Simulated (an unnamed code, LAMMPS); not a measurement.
**A ladder of settings on Li+ triflate in propylene carbonate and dimethoxyethane at 370 K (166 atoms)**

One fixed geometry of Li+ triflate in propylene carbonate and dimethoxyethane at 370 K (166 atoms) is solved on a ladder of settings. A setting counts as converged where the r.m.s. difference of forces stays under 1 % of the r.m.s. force.

Main program and level: unnamed code; Kohn-Sham DFT, PBE+D4, PAW (set soft_2), plane waves.

Report form: the programs' logs are mostly left out.

### Step 1. The starting structure

The cell holds 166 atoms: 42 C, 30 O, 84 H, 2 S, 6 F and 2 Li. Its edges and angles: a = 12.470 Å, b = 12.470 Å, c = 12.470 Å, α = 90.0°, β = 90.0°, γ = 90.0°. 4 propylene carbonate, 6 dimethoxyethane, 2 Li+, 2 triflate placed at random, at 1.08 g/cm³; overlaps pushed apart, then 10 ps at 550 K with Joung-Cheatham ions (J. Phys. Chem. B 112, 9020 (2008)); MMFF94 bonds, angles, torsions, charges and radii (Halgren, J. Comput. Chem. 17, 490 (1996)) in harmonic and 12-6 forms; charges of ions scaled by 0.8. Snapshot after 30 ps at 370 K and fixed volume.

Before any run, some limits are plain. The network of contacts between molecules at the start is that of the classical potential that made the cell, and needn't be the one that DFT or experiment would give. The density was typed from a rule of thumb and may lie off the real one at this temperature. Only the Γ point is sampled in the main run, in a cell whose shortest periodic width is 12 Å.

### Step 2. Making the structure

A classical potential supplies the starting structure, since it reaches far longer times than DFT.

This step: classical MD, Joung-Cheatham ions (J. Phys. Chem. B 112, 9020 (2008)); MMFF94 bonds, angles, torsions, charges and radii (Halgren, J. Comput. Chem. 17, 490 (1996)) in harmonic and 12-6 forms; charges of ions scaled by 0.8 (LAMMPS 22 Jul 2025 - Update 4).

in.lmp

```
# Li+ triflate in propylene carbonate and dimethoxyethane
units real
atom_style full
boundary p p p
bond_style harmonic
angle_style harmonic
dihedral_style opls
improper_style harmonic
special_bonds lj 0 0 0.5 coul 0 0 0.75
read_data data.lmp
neigh_modify delay 0 every 1 check yes one 4000
comm_modify cutoff 12.0
timestep 0.5
thermo_style custom step time temp pe press density
thermo_modify norm yes
# push overlapping molecules apart
pair_style soft 2.6
pair_coeff * * 0.0
variable a equal ramp(1,60)
fix ad all adapt 1 pair soft a * * v_a
velocity all create 550 849355 mom yes dist gaussian
fix lim all nve/limit 0.03
fix lan all langevin 550 550 50 849356 zero yes
thermo 1000
run 3000 post no
unfix ad
pair_style lj/cut/coul/long 9.0
pair_modify mix arithmetic tail yes
pair_coeff 1 1 0.0678 3.3680   # C
pair_coeff 2 2 0.0763 3.0430   # O
pair_coeff 3 3 0.0216 2.5400   # H
pair_coeff 4 4 0.0678 3.4070   # C
pair_coeff 5 5 0.0763 2.9870   # O
pair_coeff 6 6 0.0763 3.0960   # O
# [... 21 lines left out ...]
compute msd all msd com yes
thermo 7500
fix md all nvt temp 370 370 100
run 30000 post no
print "== T370: mean square displacement over the hold $(c_msd[4]:%.2f) A^2"
unfix md
uncompute msd
write_dump all custom T370.dump id type xs ys zs modify sort id
```

Launch:

```
> lmp -in in.lmp -log none -nocite
```

The input also reads data.lmp (atoms, bonds and types; not printed here).

### Step 3. Plane-wave single point

The first run fixes the reference, at a cutoff of 420 eV.

input.yaml

```yaml
crystal:
  lattice:
    - [12.46975, 0.0, 0.0]
    - [0.0, 12.46975, 0.0]
    - [0.0, 0.0, 12.46975]
  atoms:
    - { symbol: C, position: [0.6689, 0.95848, 0.47191] }
    - { symbol: O, position: [0.69274, 0.85249, 0.51012] }
    - { symbol: C, position: [0.75429, 0.86615, 0.606] }
    - { symbol: C, position: [0.81583, 0.76081, 0.64289] }
    - { symbol: O, position: [0.89801, 0.77866, 0.71965] }
    - { symbol: C, position: [0.98688, 0.83333, 0.67728] }
    - { symbol: H, position: [0.73491, 0.00492, 0.44559] }
    - { symbol: H, position: [0.62021, 0.00405, 0.53268] }
    - { symbol: H, position: [0.61618, 0.95691, 0.40803] }
    - { symbol: H, position: [0.69464, 0.87978, 0.67657] }
    - { symbol: H, position: [0.80974, 0.93051, 0.58508] }
    - { symbol: H, position: [0.84338, 0.70828, 0.57744] }
    - { symbol: H, position: [0.76346, 0.71083, 0.69542] }
    - { symbol: H, position: [0.05365, 0.81425, 0.73437] }
    - { symbol: H, position: [0.97273, 0.92228, 0.6763] }
    - { symbol: H, position: [0.01352, 0.80816, 0.59914] }
    - { symbol: C, position: [0.25233, 0.21207, 0.06992] }
    - { symbol: O, position: [0.35731, 0.23453, 0.0937] }
    - { symbol: C, position: [0.36735, 0.32496, 0.16428] }
    - { symbol: C, position: [0.48966, 0.34028, 0.18624] }
    - { symbol: O, position: [0.54803, 0.23965, 0.19049] }
    - { symbol: C, position: [0.64977, 0.25434, 0.2303] }
    - { symbol: H, position: [0.22417, 0.27624, 0.02301] }
    - { symbol: H, position: [0.20187, 0.22936, 0.13773] }
    - { symbol: H, position: [0.23762, 0.12815, 0.03951] }
    - { symbol: H, position: [0.32399, 0.30701, 0.23521] }
    - { symbol: H, position: [0.3328, 0.38946, 0.12568] }
    - { symbol: H, position: [0.4873, 0.38533, 0.25835] }
    - { symbol: H, position: [0.52776, 0.38577, 0.12392] }
    - { symbol: H, position: [0.65253, 0.2939, 0.30645] }
    - { symbol: H, position: [0.69248, 0.31061, 0.1729] }
    - { symbol: H, position: [0.69102, 0.17722, 0.23269] }
    [... 128 atom lines left out ...]
    - { symbol: C, position: [0.3325, 0.97973, 0.84873] }
    - { symbol: F, position: [0.27082, 0.97507, 0.93935] }
    - { symbol: F, position: [0.31232, 0.8883, 0.79241] }
    - { symbol: F, position: [0.30143, 0.06026, 0.78331] }
    - { symbol: Li, position: [0.47201, 0.12398, 0.10776] }
    - { symbol: Li, position: [0.01879, 0.23378, 0.58948] }
kpoints:
  mp_grid: { grid: [1, 1, 1] }
hamiltonian:
  xc: pbe
  dispersion: d4
scf:
  occupations: { method: fixed }
output:
  forces: true
  stress: true
  populations: true
  dos:
    method: { smearing: { sigma: 0.15 } }
    de: 0.1
    projected: { site_lists: { C: [C], F: [F], H: [H], Li: [Li], O: [O] } }
  eigenvalues: true
  write_density: true
  write_potential: true
  volumetric_format: npy
```

Launch:

```
> dft run input.yaml --threads 8 --pin off --max-ram 15872MiB --backend cpu --events-out ev --progress --plain --runs-dir out
```

Wall time 27 s (8 threads of AMD EPYC 7R43, shared host); peak memory 2.7 GiB; 3.1 min of CPU time.

The program notes that the exchange-correlation potential is rough where the density is thin.

The run gave:

- free energy: -35952.0627 eV
- free energy per atom: -216.5787 eV/atom
- SCF cycles: 10
- pressure: 1.3 GPa
- r.m.s. force component: 1.086 eV/Å
- longest force: 5.343 eV/Å
- Fermi energy: -0.9308 eV
- gap (highest filled to lowest empty level): 4.053 eV
- spilling of the projection: 0.01414

The r.m.s. force component of 1.1 eV/Å and the pressure of 1.3 GPa set the scale for the differences below.

### Step 4. K-mesh 2×2×2

A denser mesh tests the sampling of the Brillouin zone.

input.yaml, the sections that differ from step 3:

```yaml
kpoints:
  mp_grid: { grid: [2, 2, 2] }
output:
  forces: true
  stress: true
  populations: true
  dos:
    method: { smearing: { sigma: 0.1 } }
    de: 0.1
    projected: { site_lists: { C: [C], F: [F], H: [H], Li: [Li], O: [O] } }
  eigenvalues: true
# crystal, hamiltonian, scf: as in step 3
```

Elapsed: 3.2 min, on 8 threads; peak memory 12 GiB.

The program notes that it cut back its work space to fit the memory limit.

Forces differ from the reference by 0.39 meV/Å r.m.s., 0.036 % of their size, well within a tolerance of 1 %; the energy by +0.11 meV/atom and the gap by -0.0075 eV. It took 3.2 min and 10 cycles; the reference's time can't be set against it, since the two runs asked for unlike analyses.

### Step 5. Dispersion off

The dispersion term is taken out, to show its share in the forces. Such a term doesn't depend on the density, so the levels stay.

This step: Kohn-Sham DFT, PBE, PAW (set soft_2), plane waves (unnamed code).

input.yaml, the sections that differ from step 4:

```yaml
kpoints:
  mp_grid: { grid: [1, 1, 1] }
hamiltonian:
  xc: pbe
output:
  forces: true
  stress: true
  populations: true
  dos:
    method: { smearing: { sigma: 0.08 } }
    de: 0.1
    projected: { site_lists: { C: [C], F: [F], H: [H], Li: [Li], O: [O] } }
  eigenvalues: true
# crystal, scf: as in step 4
```

Wall time 21 s (8 threads); peak memory 2.7 GiB.

Forces differ from the reference by 6.5 meV/Å r.m.s., 0.60 % of their size; the pressure by +0.56 GPa.

### Step 6. Cutoff 250 eV

A lower cutoff means fewer plane waves; the question is what that does to the forces. It goes from 420 to 250 eV.

This step: Kohn-Sham DFT, PBE+D4, PAW (set soft_2), plane waves (unnamed code).

Edit input.yaml of step 5 so:

```diff
@@ -11,2 +11,3 @@
   xc: pbe
+  dispersion: d4
 scf:
@@ -18,3 +19,3 @@
   dos:
-    method: { smearing: { sigma: 0.08 } }
+    method: { smearing: { sigma: 0.1 } }
     de: 0.1
@@ -22 +23,3 @@
   eigenvalues: true
+basis:
+  ecutwfc: "250 eV"
```

The job ended after 13 s (8 threads; peak memory 1.5 GiB).

The program notes that the cutoff lies under the one recommended for these potentials.

Forces differ from the reference by 330 meV/Å r.m.s., 30 % of their size, far over a tolerance of 1 %; the energy by +635 meV/atom, the pressure by +2.2 GPa and the gap by +0.033 eV. The setting is coarser than the default on purpose.

### Step 7. Functional LDA (no dispersion)

LDA has no gradient correction and tends to overbind. Besides, the dispersion term is dropped.

This step: Kohn-Sham DFT, LDA, PAW (set soft_2), plane waves (unnamed code).

input.yaml, the sections that differ from step 6:

```yaml
hamiltonian:
  xc: lda
output:
  forces: true
  stress: true
  populations: true
  dos:
    method: { smearing: { sigma: 0.08 } }
    de: 0.1
    projected: { site_lists: { C: [C], F: [F], H: [H], Li: [Li], O: [O] } }
  eigenvalues: true
# crystal, kpoints, scf: as in step 6
# basis: removed
```

It took 23 s on 8 threads; peak memory 2.5 GiB.

Keys that differ from the reference: hamiltonian.dispersion removed and hamiltonian.xc = "lda".

Forces differ from the reference by 311 meV/Å r.m.s., 29 % of their size; the pressure by -2.2 GPa and the gap by -0.17 eV.

### Step 8. Own harder PAW set (1050 eV)

Another set of potentials is tried, to see how much of the result hangs on them. Both sets freeze the same number of core electrons. Besides, the cutoff goes from 420 to 1050 eV.

This step: Kohn-Sham DFT, PBE+D4, PAW (dft set), plane waves (unnamed code).

Edit input.yaml of step 7 so:

```diff
@@ -10,3 +10,5 @@
 hamiltonian:
-  xc: lda
+  xc: pbe
+  dispersion: d4
+  pseudopotentials: { kind: paw, source: dft }
 scf:
@@ -18,3 +20,3 @@
   dos:
-    method: { smearing: { sigma: 0.08 } }
+    method: { smearing: { sigma: 0.1 } }
     de: 0.1
```

Wall time 2.3 min (8 threads); peak memory 9.6 GiB; 17 min of CPU time.

Keys that differ from the reference: hamiltonian.pseudopotentials.kind = "paw" and hamiltonian.pseudopotentials.source = "dft".

Forces differ from the reference by 11 meV/Å r.m.s., 1.0 % of their size; the pressure by +0.025 GPa. It took 2.3 min and 17 cycles; the reference's time can't be set against it, since the two runs asked for unlike analyses.

### Step 9. Functional r2SCAN+D4 (500 eV)

The meta-GGA r2SCAN uses the kinetic energy density as well as the density and its gradient. Besides, the parameters of the dispersion term change with the functional and the cutoff goes from 420 to 500 eV.

This step: Kohn-Sham DFT, r2SCAN+D4, PAW (set soft_2), plane waves (unnamed code).

Edit input.yaml of step 8 so:

```diff
@@ -10,5 +10,4 @@
 hamiltonian:
-  xc: pbe
+  xc: r2scan
   dispersion: d4
-  pseudopotentials: { kind: paw, source: dft }
 scf:
```

It took 49 s on 8 threads; peak memory 5.6 GiB; 6 min of CPU time.

Forces differ from the reference by 187 meV/Å r.m.s., 17 % of their size; the pressure by -1.8 GPa and the gap by +0.56 eV. It took 49 s and 11 cycles; the reference's time can't be set against it, since the two runs asked for unlike analyses.

### Step 10. Support functions high

The cell is solved in localised support functions.

This step: Kohn-Sham DFT, PBE+D4, PAW (set soft_2), localised support functions (high) (unnamed code).

input.yaml, the sections that differ from step 9:

```yaml
hamiltonian:
  xc: pbe
  dispersion: d4
scf:
  occupations: { method: fixed }
  eigensolver: { kind: { support_functions: { accuracy: high } } }
  max_iter: 150
output:
  forces: true
  stress: true
  populations: true
  dos:
    method: { smearing: { sigma: 0.15 } }
    de: 0.1
    projected: { site_lists: { C: [C], F: [F], H: [H], Li: [Li], O: [O] } }
  eigenvalues: true
# crystal, kpoints: as in step 9
```

Run time: 8 s. Hardware: 8 threads; peak memory 1.1 GiB.

The run ended with an error.

The program's message: “Error: memory limit exceeded: the `scf loop` phase needs 18.11 GiB against the run's memory maximum of 15.50 GiB; largest carriers: support functions 12.05 GiB, kept support functions 2.25 GiB, densit …”

The refusal is over memory: the job needs 18.11 GiB where 15.50 GiB were allowed.

### Step 11. Support functions high

After the refusal for memory the run is tried again with basis.xc_grid typed, in the hope of saving memory. Against the reference, the basis becomes support functions and the exchange-correlation grid changes.

Edit input.yaml of step 10 so:

```diff
@@ -25 +25,3 @@
   eigenvalues: true
+basis:
+  xc_grid: 1
```

The job ended after 8.3 s (8 threads; peak memory 1 GiB).

The run ended with an error.

The program's message: “Error: memory limit exceeded: the `scf loop` phase needs 18.01 GiB against the run's memory maximum of 15.50 GiB; largest carriers: support functions 12.05 GiB, kept support functions 2.25 GiB, densit …”

The refusal is over memory: the job needs 18.01 GiB where 15.50 GiB were allowed.

### Step 12. Cutoff 600 eV

The basis is enlarged, to see how much basis error the reference still holds. It goes from 420 to 600 eV.

This step: Kohn-Sham DFT, PBE+D4, PAW (set soft_2), plane waves (unnamed code).

input.yaml, the sections that differ from step 11:

```yaml
scf:
  occupations: { method: fixed }
output:
  forces: true
  stress: true
  populations: true
  dos:
    method: { smearing: { sigma: 0.1 } }
    de: 0.1
    projected: { site_lists: { C: [C], F: [F], H: [H], Li: [Li], O: [O] } }
  eigenvalues: true
basis:
  ecutwfc: "600 eV"
# crystal, kpoints, hamiltonian: as in step 11
```

The job ended after 33 s (8 threads; peak memory 4.1 GiB).

Forces differ from the reference by 4.8 meV/Å r.m.s., 0.44 % of their size, within a tolerance of 1 %; the energy by -3.4 meV/atom and the pressure by -0.024 GPa.

Runs without a result: support functions high (refused); support functions high (refused).

### Step 13. All settings compared

Differences are against the plane-wave reference (Kohn-Sham DFT, PBE+D4, PAW (set soft_2), plane waves), whose r.m.s. force component is 1.09 eV/Å. Energies are set beside the reference only for runs with its functional, potentials and electron count. The program adds a Pulay correction for the finite basis to its stress, so pressure follows the cutoff otherwise than in a code without one. Times are for 8 threads of AMD EPYC 7R43, shared host. The reference's time includes grids, which some other runs skip.

```csv
run,"Δ force, r.m.s. (meV/Å)",share of r.m.s. force (%),Δ energy (meV/atom),Δ pressure (GPa),Δ gap (eV),cycles,time,host memory (GiB)
reference,-,-,-,-,-,10,27 s,2.7
k-mesh 2×2×2,0.387,0.0357,0.105,-8.0e-4,-0.0075,10,3.2 min,12
dispersion off,6.52,0.601,-,0.560,0,10,21 s,2.7
cutoff 250 eV,330,30.4,635,2.16,0.0329,11,13 s,1.5
functional LDA (no dispersion),311,28.6,-,-2.22,-0.170,11,23 s,2.5
own harder PAW set (1050 eV),11.1,1.03,-,0.0254,0.0035,17,2.3 min,9.6
functional r2SCAN+D4 (500 eV),187,17.3,-,-1.81,0.561,11,49 s,5.6
cutoff 600 eV,4.80,0.443,-3.41,-0.0237,2.0e-4,10,33 s,4.1
```

(Part 1 of 2 ends here.)

[Logs are printed without paths, hosts, clocks, repeated set-up lines and the standing remarks that a program may print on its own settings, such as how far it seeks lower states.]

[Hosts, paths, dates, database ids (printed as entryN), source tags and the programs' standing remarks are cut or masked in the printed files.]

[The MMFF94 radii named for the starting cell were scaled by 0.96; in molecules described by MMFF94, hydrogen bound to N, O or S took a small fixed 12-6 site in their place.]
